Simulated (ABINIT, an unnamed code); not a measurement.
Two runs on AlP (F-43m).

The database entry behind the starting cell differs from later determinations by our own check (0.1 to 0.3 % short, probably kX units), so it need not match the best structure at ambient conditions.

The structure is cubic, space group F-43m (No. 216). Conventional cell: a = 5.451 Å, b = 5.451 Å, c = 5.451 Å, α = 90.00°, β = 90.00°, γ = 90.00°. Al has 4 P at 2.36 Å nearest. Nearest to P lie 4 Al at 2.36 Å. Farther neighbours are not listed.

```xyz
2
Lattice="0.0000 2.7255 2.7255 2.7255 0.0000 2.7255 2.7255 2.7255 0.0000" Properties=species:S:1:pos:R:3 pbc="T T T"
Al    0.0000    0.0000    0.0000
P     1.3627    1.3627    1.3627
```

The cell and positions come from the Crystallography Open Database and are kept as given unless a step says otherwise.

The first (ABINIT, G0W0 on PBE, norm-conserving files, 4×4×4 mesh, 110 bands, screening to 141.5 eV, Godby-Needs plasmon pole) moved the gap on the mesh from 1.56 eV to 2.32 eV.

Question: What gap does the second give (ABINIT, G0W0 on PBE, norm-conserving files, 4×4×4 mesh, 110 bands, screening to 141.5 eV, von der Linden-Horsch plasmon pole)?

2.31 eV, that is −0.02 eV from the first. These two treatments agree here; that need not hold for other pole counts or grids.

In the G0W0 run levels were corrected at 2 k points alone, so a gap called «on the mesh» is the least over those, and an edge elsewhere would be missed.

The 4×4×4 mesh is coarse for this cell, which bears on the long-range parts of exchange and screening.

Wall times in the study that this comes from, which may hold more runs than are used here (ABINIT, PBE, AlP, 2 atoms, cutoff 18 Ha), all on 1 thread of Arm Neoverse V2, shared host:

| run | k-mesh | bands | screening cutoff | frequencies | runs | wall time |
| --- | --- | --- | --- | --- | --- | --- |
| SCF | 6×6×6 | – | – | – | 1 | 4 s |
| states at fixed density | 4×4×4 | 290 | – | – | 1 | 70 s |
| screening | 4×4×4 | 110 | 5.2 Ha | plasmon pole | 1 | 16 s |
| G0W0 self-energy | 4×4×4 | 110 | 5.2 Ha | plasmon pole | 2 | 6 to 15 s each |

Each time is that of one step. Some steps read the files of earlier runs, which need not all be listed here.

[Paths, hosts, dates, memory and timing lines, banners, echoed tables and standing remarks are left out of the program output.]

[Logs are printed without paths, hosts, clocks, repeated set-up lines and the standing remarks that a program may print on its own settings, such as how far it seeks lower states.]

[Runs of the session that timed out or met a known fault of the program may be left out.]

[Hosts, paths, dates, database ids (printed as entryN), source tags and the programs' standing remarks are cut or masked in the printed files.]

[G0W0 gaps are taken among the corrected bands and points alone; a level outside them can change the order at an edge.]

[Where the unnamed code stands beside ABINIT at settings called matched, ABINIT's density can come from a denser mesh and the files from another edition; pairs whose starting gaps differed by over 0.03 eV were left out, so agreement reads better than it is.]
